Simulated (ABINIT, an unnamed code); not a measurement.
# PbI2 (P-3m1): G0W0 with ABINIT, start to end, part 2 of 3

How does a plane-wave GW calculation on PbI2 (P-3m1) run from the first input to the gap?

ABINIT 10.8.3; PBE and many-body steps on it, plane waves. Known limits of the many-body steps: not at the basis limit; no spin-orbit coupling; coarse k mesh.

So far. Step 2 (Ground state): The gap is direct, at (0.000, 0.000, 0.500).

## (3) Bands along the symmetry lines

Level of this step: DFT, PBE, plane waves, norm-conserving pseudopotentials (ABINIT).

Levels along a band path, at the cheap level, show where the edges lie and whether the meshes to come will hold them.

The input, run.abi:

```
acell 3*1.0 Angstrom
rprim 
  4.554999999978 0.000000000005 0.000000000000
  -2.277499999993 3.944745714217 0.000000000000
  0.000000000000 0.000000000000 6.977000000000
ntypat 2
znucl 82 53
natom 3
typat 1 2 2
xred 
  0.000000000000 0.000000000000 0.000000000000
  0.333333333333 0.666666666667 0.265000000000
  0.666666666667 0.333333333333 0.735000000000
pp_dirpath "pseudos"
pseudos "Pb.upf, I.upf"
ecut 34
iscf -2
irdden 1
kptopt 0
nkpt 75
kpt 
  0.00000000 0.00000000 0.00000000
  0.06250000 0.00000000 0.00000000
  0.12500000 0.00000000 0.00000000
  0.18750000 0.00000000 0.00000000
  0.25000000 0.00000000 0.00000000
  0.31250000 0.00000000 0.00000000
  0.37500000 0.00000000 0.00000000
  0.43750000 0.00000000 0.00000000
  0.50000000 0.00000000 0.00000000
  0.47916667 0.04166667 0.00000000
  0.45833333 0.08333333 0.00000000
  0.43750000 0.12500000 0.00000000
  0.41666666 0.16666666 0.00000000
  0.39583333 0.20833333 0.00000000
  0.37500000 0.25000000 0.00000000
  0.35416666 0.29166666 0.00000000
  0.33333333 0.33333333 0.00000000
  0.29166666 0.29166666 0.00000000
  0.25000000 0.25000000 0.00000000
  0.20833333 0.20833333 0.00000000
  0.16666666 0.16666666 0.00000000
  0.12500000 0.12500000 0.00000000
  0.08333333 0.08333333 0.00000000
  0.04166667 0.04166667 0.00000000
  0.00000000 0.00000000 0.00000000
  0.00000000 0.00000000 0.06250000
  0.00000000 0.00000000 0.12500000
  0.00000000 0.00000000 0.18750000
  0.00000000 0.00000000 0.25000000
  0.00000000 0.00000000 0.31250000
  0.00000000 0.00000000 0.37500000
  0.00000000 0.00000000 0.43750000
  0.00000000 0.00000000 0.50000000
  0.06250000 0.00000000 0.50000000
  0.12500000 0.00000000 0.50000000
  0.18750000 0.00000000 0.50000000
  0.25000000 0.00000000 0.50000000
  0.31250000 0.00000000 0.50000000
  0.37500000 0.00000000 0.50000000
  0.43750000 0.00000000 0.50000000
  0.50000000 0.00000000 0.50000000
  0.47916667 0.04166667 0.50000000
  0.45833333 0.08333333 0.50000000
  0.43750000 0.12500000 0.50000000
  0.41666666 0.16666666 0.50000000
  0.39583333 0.20833333 0.50000000
  0.37500000 0.25000000 0.50000000
  0.35416666 0.29166666 0.50000000
  0.33333333 0.33333333 0.50000000
  0.29166666 0.29166666 0.50000000
  0.25000000 0.25000000 0.50000000
  0.20833333 0.20833333 0.50000000
  0.16666666 0.16666666 0.50000000
  0.12500000 0.12500000 0.50000000
  0.08333333 0.08333333 0.50000000
  0.04166667 0.04166667 0.50000000
  0.00000000 0.00000000 0.50000000
  0.50000000 0.00000000 0.50000000
  0.50000000 0.00000000 0.43750000
  0.50000000 0.00000000 0.37500000
  0.50000000 0.00000000 0.31250000
  0.50000000 0.00000000 0.25000000
  0.50000000 0.00000000 0.18750000
  0.50000000 0.00000000 0.12500000
  0.50000000 0.00000000 0.06250000
  0.50000000 -0.00000000 0.00000000
  0.33333333 0.33333333 0.50000000
  0.33333333 0.33333333 0.43750000
  0.33333333 0.33333333 0.37500000
  0.33333333 0.33333333 0.31250000
  0.33333333 0.33333333 0.25000000
  0.33333333 0.33333333 0.18750000
  0.33333333 0.33333333 0.12500000
  0.33333333 0.33333333 0.06250000
  0.33333333 0.33333333 0.00000000
istwfk *1
nband 43
nbdbuf 2
tolwfr 1e-08
nstep 40
prtwf 0
prtvol 0
indata_prefix "in"
outdata_prefix "out"
tmpdata_prefix "tmp"
```

Launch:

```sh
> OMP_NUM_THREADS=1 mpirun -n 4 abinit run.abi > log
```

Numbers of over 12 decimals in the logs are rounded to 6 here.

The log of the run:

```text
.Version 10.8.3 of ABINIT. v10.8.2 released Aug 2026.

 Symmetries : space group P-3 m 1 (#164); Bravais hP (primitive hexag.)
[... echo of the input left out ...]
== DATASET  1 ==================================================================
-   mpi_nproc: 4, omp_nthreads: 1 (-1 if OMP is not activated)

--- !DatasetInfo
iteration_state: {dtset: 1, }
dimensions: {natom: 3, nkpt: 75, mband: 43, nsppol: 1, nspinor: 1, nspden: 1, mpw: 8051, }
cutoff_energies: {ecut:  34.0, pawecutdg:  -1.0, }
electrons: {nelect:   7.20000000E+01, charge:   0.00000000E+00, occopt:   1.00000000E+00, tsmear:   1.00000000E-02, }

 Real(R)+Recip(G) space primitive vectors, cartesian coordinates (Bohr,Bohr^-1):
 R(1)=  8.6077025  0.0000000  0.0000000  G(1)=  0.1161750  0.0670737  0.0000000
 R(2)= -4.3038513  7.4544890  0.0000000  G(2)=  0.0000000  0.1341474  0.0000000
 R(3)=  0.0000000  0.0000000 13.1846192  G(3)=  0.0000000  0.0000000  0.0758460
 Unit cell volume ucvol=  8.4600459E+02 bohr^3
 Angles (23,13,12)=  9.00000000E+01  9.00000000E+01  1.20000000E+02 degrees

 getcut: wavevector=  0.0000  0.0000  0.0000  ngfft=  48  48  72
         ecut(hartree)=     34.000   => boxcut(ratio)=   2.08046

--- Pseudopotential description ------------------------------------------------
- Pb Generated using ONCVPSP code by D. R. Hamann
- 82.00000  22.00000  220131                  znucl, zion, pspdat
12 -101130 3 -1 1692                          pspcod,pspxc,lmax,lloc,mmax
     nproj     2     2     2     1
  pspatm : epsatm=   27.21822286
         --- l  ekb(1:nproj) -->
             0   15.655587    1.914583
             1    7.187683    1.168328
             2    3.424574    0.432546
             3    9.337611
 pspatm: atomic psp has been read  and splines computed

- I Generated using ONCVPSP code by D. R. Hamann
- 53.00000  25.00000  220131                  znucl, zion, pspdat
12 -101130 3 -1 1188                          pspcod,pspxc,lmax,lloc,mmax
     nproj     2     2     2     2
  pspatm : epsatm=   25.72445091
         --- l  ekb(1:nproj) -->
[...]
pspatm: atomic psp has been read  and splines computed

--------------------------------------------------------------------------------

================================================================================
 prteigrs : about to open file out_EIG
 Non-SCF case, kpt    1 (  0.00000  0.00000  0.00000), residuals and eigenvalues=
  8.42E-09  7.67E-09  6.80E-09  2.50E-09  5.55E-09  3.16E-09  7.14E-09  3.06E-09
  5.74E-09  5.17E-09  3.42E-09  6.36E-09  6.52E-09  3.13E-09  4.22E-09  2.12E-09
  3.15E-09  1.76E-09  3.07E-09  6.95E-09  1.49E-09  8.28E-09  6.11E-09  8.71E-09
[...]
-6.2912E+00 -6.2912E+00 -4.9632E+00 -4.3328E+00 -4.3328E+00 -4.3327E+00
 -4.3327E+00 -4.3327E+00 -4.3327E+00 -2.8205E+00 -2.8204E+00 -2.8204E+00
 -1.4620E+00 -1.4620E+00 -1.4620E+00 -1.4610E+00 -1.4610E+00 -1.4605E+00
[...]
4.3991E-01
 Non-SCF case, kpt    3 (  0.12500  0.00000  0.00000), residuals and eigenvalues=
[...]
4.4198E-01
[...]
Non-SCF case, kpt   74 (  0.33333  0.33333  0.06250), residuals and eigenvalues=
[...]
4.8474E-01
 Non-SCF case, kpt   75 (  0.33333  0.33333  0.00000), residuals and eigenvalues=
[...]
5.3294E-02  5.3294E-02  6.0739E-02  8.6482E-02  8.6482E-02  1.2048E-01
  3.0444E-01  3.0444E-01  3.1484E-01  3.8340E-01  4.1121E-01  4.1121E-01
  4.8421E-01

--- !ResultsGS
iteration_state: {dtset: 1, }
comment   : Summary of ground state results
lattice_vectors:
- [  8.6077025,   0.0000000,   0.0000000, ]
- [ -4.3038513,   7.4544890,   0.0000000, ]
- [  0.0000000,   0.0000000,  13.1846192, ]
lattice_lengths: [   8.60770,    8.60770,   13.18462, ]
lattice_angles: [ 90.000,  90.000, 120.000, ] # degrees, (23, 13, 12)
lattice_volume:   8.4600459E+02
convergence: {deltae:  0.000E+00, res2:  0.000E+00, residm:  9.999E-09, diffor:  0.000E+00, }
etotal    :  -8.34905228E+02
entropy   :   0.00000000E+00
fermie    :   1.45798531E-01
cartesian_stress_tensor: null
pressure_GPa: null
xred      :
- [  0.0000E+00,   0.0000E+00,   0.0000E+00, Pb]
- [  3.3333E-01,   6.6667E-01,   2.6500E-01,  I]
- [  6.6667E-01,   3.3333E-01,   7.3500E-01,  I]
cartesian_forces: null
force_length_stats: {min: null, max: null, mean: null, }

 Integrated electronic density in atomic spheres:
 ------------------------------------------------
 Atom  Sphere_radius  Integrated_density
[...]
================================================================================

 ----iterations are completed or convergence reached----

 Mean square residual over all n,k,spin=   49.741E-10; max=  99.993E-10
 reduced coordinates (array xred) for    3 atoms
[...]
cartesian coordinates (angstrom) at end:
    1      0.000000     0.000000     0.000000
    2     -2.67e-12     2.629830     1.848905
    3      2.277500     1.314915     5.128095
 length scales=  1.889726125908  1.889726125908  1.889726125908 bohr
              =  1.000000000000  1.000000000000  1.000000000000 angstroms
 prteigrs : about to open file out_EIG
 Eigenvalues (hartree) for nkpt=  75  k points:
 kpt#   1, nband= 43, wtk=  1.00000, kpt=  0.0000  0.0000  0.0000 (reduced coord)
[...]
kpt#   2, nband= 43, wtk=  1.00000, kpt=  0.0625  0.0000  0.0000 (reduced coord)
[...]
kpt#   3, nband= 43, wtk=  1.00000, kpt=  0.1250  0.0000  0.0000 (reduced coord)
[...]
kpt#  74, nband= 43, wtk=  1.00000, kpt=  0.3333  0.3333  0.0625 (reduced coord)
[...]
0.41194    0.41194    0.48474
 kpt#  75, nband= 43, wtk=  1.00000, kpt=  0.3333  0.3333  0.0000 (reduced coord)
[...]
-0.44567   -0.44567   -0.44558   -0.27394   -0.27394   -0.12938    0.05329    0.05329
   0.06074    0.08648    0.08648    0.12048    0.30444    0.30444    0.31484    0.38340
   0.41121    0.41121    0.48421

== END DATASET(S) ==============================================================
================================================================================

 -outvars: echo values of variables after computation  --------
            nband          43
             nkpt          75
          spgroup         164
 [... the other variables as echoed above ...]

 Calculation completed.
```

This step gave:

* gap: 2.233 eV
* k of the valence top: 0, 0, 0.5
* k of the conduction bottom: 0, 0, 0.5
* least direct gap: 2.233 eV

The gap is 2.233 eV, as in the run before at this level.

The electronic bands at the labelled points (eV, zero at the top of the highest filled band):

```csv
point,band 33,band 34,band 35,band 36,band 37,band 38,band 39,band 40
Γ,-1.02,-0.93,-0.93,-0.71,2.48,3.38,3.38,6.42
halfway,-1.71,-0.76,-0.73,-0.23,2.85,3.65,3.75,5.90
M,-2.09,-1.56,-0.78,-0.38,2.89,3.72,4.76,5.13
halfway,-2.29,-1.50,-1.30,-0.50,3.61,3.98,4.69,5.60
K,-2.31,-1.61,-1.61,-0.69,4.32,4.32,4.60,6.47
halfway,-1.38,-1.31,-0.73,-0.27,3.35,3.54,3.87,6.18
Γ,-1.02,-0.93,-0.93,-0.71,2.48,3.38,3.38,6.42
halfway,-1.11,-0.82,-0.82,-0.27,2.36,3.28,3.28,6.56
A,-1.16,-0.76,-0.76,0.00,2.23,3.19,3.19,6.47
halfway,-1.54,-1.35,-0.97,-0.44,3.17,3.79,4.03,6.12
L,-1.73,-1.34,-1.14,-0.66,3.25,3.77,4.17,5.85
halfway,-2.20,-0.93,-0.85,-0.39,3.39,3.70,3.99,6.40
H,-2.66,-0.77,-0.77,-0.08,3.39,3.39,4.19,7.10
halfway,-1.77,-1.18,-1.07,-0.21,3.19,3.89,4.07,6.21
A,-1.16,-0.76,-0.76,0.00,2.23,3.19,3.19,6.47
jump to L,-1.73,-1.34,-1.14,-0.66,3.25,3.77,4.17,5.85
halfway,-2.00,-1.13,-0.95,-0.73,3.12,3.94,4.19,5.47
M,-2.09,-1.56,-0.78,-0.38,2.89,3.72,4.76,5.13
jump to H,-2.66,-0.77,-0.77,-0.08,3.39,3.39,4.19,7.10
halfway,-2.51,-1.16,-1.16,-0.37,3.84,3.84,4.40,6.70
K,-2.31,-1.61,-1.61,-0.69,4.32,4.32,4.60,6.47
```

## (4) Empty states on the mesh, 3×3×2 mesh, 229 bands

The sums over transitions need many empty states on a uniform mesh; this step solves for them.

The input, run.abi:

```
acell 3*1.0 Angstrom
rprim 
  4.554999999978 0.000000000005 0.000000000000
  -2.277499999993 3.944745714217 0.000000000000
  0.000000000000 0.000000000000 6.977000000000
ntypat 2
znucl 82 53
natom 3
typat 1 2 2
xred 
  0.000000000000 0.000000000000 0.000000000000
  0.333333333333 0.666666666667 0.265000000000
  0.666666666667 0.333333333333 0.735000000000
pp_dirpath "pseudos"
pseudos "Pb.upf, I.upf"
ecut 34
ngkpt 3 3 2
nshiftk 1
shiftk 0 0 0
kptopt 1
chksymbreak 0
iscf -2
irdden 1
istwfk *1
nband 229
nbdbuf 20
tolwfr 1e-09
nstep 60
prtvol 0
indata_prefix "in"
outdata_prefix "out"
tmpdata_prefix "tmp"
```

The log of the run:

```text
.Version 10.8.3 of ABINIT. v10.8.2 released Aug 2026.

 Symmetries : space group P-3 m 1 (#164); Bravais hP (primitive hexag.)
[... echo of the input left out ...]
== DATASET  1 ==================================================================
-   mpi_nproc: 4, omp_nthreads: 1 (-1 if OMP is not activated)

--- !DatasetInfo
iteration_state: {dtset: 1, }
dimensions: {natom: 3, nkpt: 6, mband: 229, nsppol: 1, nspinor: 1, nspden: 1, mpw: 8051, }
cutoff_energies: {ecut:  34.0, pawecutdg:  -1.0, }
electrons: {nelect:   7.20000000E+01, charge:   0.00000000E+00, occopt:   1.00000000E+00, tsmear:   1.00000000E-02, }

 Real(R)+Recip(G) space primitive vectors, cartesian coordinates (Bohr,Bohr^-1):
 R(1)=  8.6077025  0.0000000  0.0000000  G(1)=  0.1161750  0.0670737  0.0000000
 R(2)= -4.3038513  7.4544890  0.0000000  G(2)=  0.0000000  0.1341474  0.0000000
 R(3)=  0.0000000  0.0000000 13.1846192  G(3)=  0.0000000  0.0000000  0.0758460
 Unit cell volume ucvol=  8.4600459E+02 bohr^3
 Angles (23,13,12)=  9.00000000E+01  9.00000000E+01  1.20000000E+02 degrees

 getcut: wavevector=  0.0000  0.0000  0.0000  ngfft=  48  48  72
         ecut(hartree)=     34.000   => boxcut(ratio)=   2.08046

--- Pseudopotential description ------------------------------------------------
- Pb Generated using ONCVPSP code by D. R. Hamann
- 82.00000  22.00000  220131                  znucl, zion, pspdat
12 -101130 3 -1 1692                          pspcod,pspxc,lmax,lloc,mmax
     nproj     2     2     2     1
  pspatm : epsatm=   27.21822286
         --- l  ekb(1:nproj) -->
             0   15.655587    1.914583
             1    7.187683    1.168328
             2    3.424574    0.432546
             3    9.337611
 pspatm: atomic psp has been read  and splines computed

- I Generated using ONCVPSP code by D. R. Hamann
- 53.00000  25.00000  220131                  znucl, zion, pspdat
12 -101130 3 -1 1188                          pspcod,pspxc,lmax,lloc,mmax
     nproj     2     2     2     2
  pspatm : epsatm=   25.72445091
         --- l  ekb(1:nproj) -->
[...]
pspatm: atomic psp has been read  and splines computed

--------------------------------------------------------------------------------

================================================================================
 prteigrs : about to open file out_EIG
 Non-SCF case, kpt    1 (  0.00000  0.00000  0.00000), residuals and eigenvalues=
  6.56E-10  5.16E-10  9.26E-10  9.83E-10  1.36E-10  1.57E-10  8.94E-10  2.00E-10
  5.28E-10  4.91E-10  2.93E-10  3.86E-10  5.23E-11  9.65E-11  9.71E-10  7.96E-11
  8.93E-10  5.61E-11  5.32E-11  5.48E-11  5.68E-11  6.79E-11  5.45E-10  6.56E-10
[...]
1.07E-07  1.45E-05  2.42E-06  7.45E-04  8.16E-05
 -6.2912E+00 -6.2912E+00 -4.9632E+00 -4.3328E+00 -4.3328E+00 -4.3327E+00
 -4.3327E+00 -4.3327E+00 -4.3327E+00 -2.8205E+00 -2.8204E+00 -2.8204E+00
 -1.4620E+00 -1.4620E+00 -1.4620E+00 -1.4610E+00 -1.4610E+00 -1.4605E+00
[...]
2.6253E+00  2.6253E+00  2.6457E+00  2.6474E+00  2.6582E+00  2.6582E+00
  2.6603E+00  2.6699E+00  2.6774E+00  2.6774E+00  2.6974E+00  2.6983E+00
  2.7100E+00
 prteigrs : prtvol=0 or 1, do not print more k-points.

--- !ResultsGS
iteration_state: {dtset: 1, }
comment   : Summary of ground state results
lattice_vectors:
- [  8.6077025,   0.0000000,   0.0000000, ]
- [ -4.3038513,   7.4544890,   0.0000000, ]
- [  0.0000000,   0.0000000,  13.1846192, ]
lattice_lengths: [   8.60770,    8.60770,   13.18462, ]
lattice_angles: [ 90.000,  90.000, 120.000, ] # degrees, (23, 13, 12)
lattice_volume:   8.4600459E+02
convergence: {deltae:  0.000E+00, res2:  0.000E+00, residm:  9.943E-10, diffor:  0.000E+00, }
etotal    :  -8.34905228E+02
entropy   :   0.00000000E+00
fermie    :   1.45798531E-01
cartesian_stress_tensor: null
pressure_GPa: null
xred      :
- [  0.0000E+00,   0.0000E+00,   0.0000E+00, Pb]
- [  3.3333E-01,   6.6667E-01,   2.6500E-01,  I]
- [  6.6667E-01,   3.3333E-01,   7.3500E-01,  I]
cartesian_forces: null
force_length_stats: {min: null, max: null, mean: null, }

 Integrated electronic density in atomic spheres:
 ------------------------------------------------
 Atom  Sphere_radius  Integrated_density
[...]
================================================================================

 ----iterations are completed or convergence reached----

 Mean square residual over all n,k,spin=   42.215E-11; max=  99.434E-11
 reduced coordinates (array xred) for    3 atoms
[...]
0.333333333333      0.666666666667      0.265000000000
       0.666666666667      0.333333333333      0.735000000000

 cartesian coordinates (angstrom) at end:
    1      0.000000     0.000000     0.000000
    2     -2.67e-12     2.629830     1.848905
    3      2.277500     1.314915     5.128095
 length scales=  1.889726125908  1.889726125908  1.889726125908 bohr
              =  1.000000000000  1.000000000000  1.000000000000 angstroms
 prteigrs : about to open file out_EIG
 Eigenvalues (hartree) for nkpt=   6  k points:
 kpt#   1, nband=229, wtk=  0.05556, kpt=  0.0000  0.0000  0.0000 (reduced coord)
[...]
2.56115    2.56711    2.57856    2.57856    2.59509    2.59509    2.60973    2.61756
   2.62532    2.62532    2.64565    2.64735    2.65821    2.65822    2.66027    2.66994
   2.67739    2.67741    2.69736    2.69831    2.71000
 prteigrs : prtvol=0 or 1, do not print more k-points.

== END DATASET(S) ==============================================================
================================================================================

 -outvars: echo values of variables after computation  --------
            nband         229
             nkpt           6
          spgroup         164
 [... the other variables as echoed above ...]

 Calculation completed.
```

This step gave:

* gap: 2.233 eV
* k of the valence top: 0, 0, 0.5
* k of the conduction bottom: 0, 0, 0.5
* least direct gap: 2.233 eV
* k points computed: 6
* lowest point of the top converged band, above the valence top: 63.7800 eV

On this mesh the gap is 2.233 eV.

(Part 2 of 3 ends here.)

[Paths, hosts, dates, memory and timing lines, banners, echoed tables and standing remarks are left out of the program output.]

[Logs are printed without paths, hosts, clocks, repeated set-up lines and the standing remarks that a program may print on its own settings, such as how far it seeks lower states.]

[Runs of the session that timed out or met a known fault of the program may be left out.]

[Hosts, paths, dates, database ids (printed as entryN), source tags and the programs' standing remarks are cut or masked in the printed files.]

[G0W0 gaps are taken among the corrected bands and points alone; a level outside them can change the order at an edge.]

[Where the unnamed code stands beside ABINIT at settings called matched, ABINIT's density can come from a denser mesh and the files from another edition; pairs whose starting gaps differed by over 0.03 eV were left out, so agreement reads better than it is.]
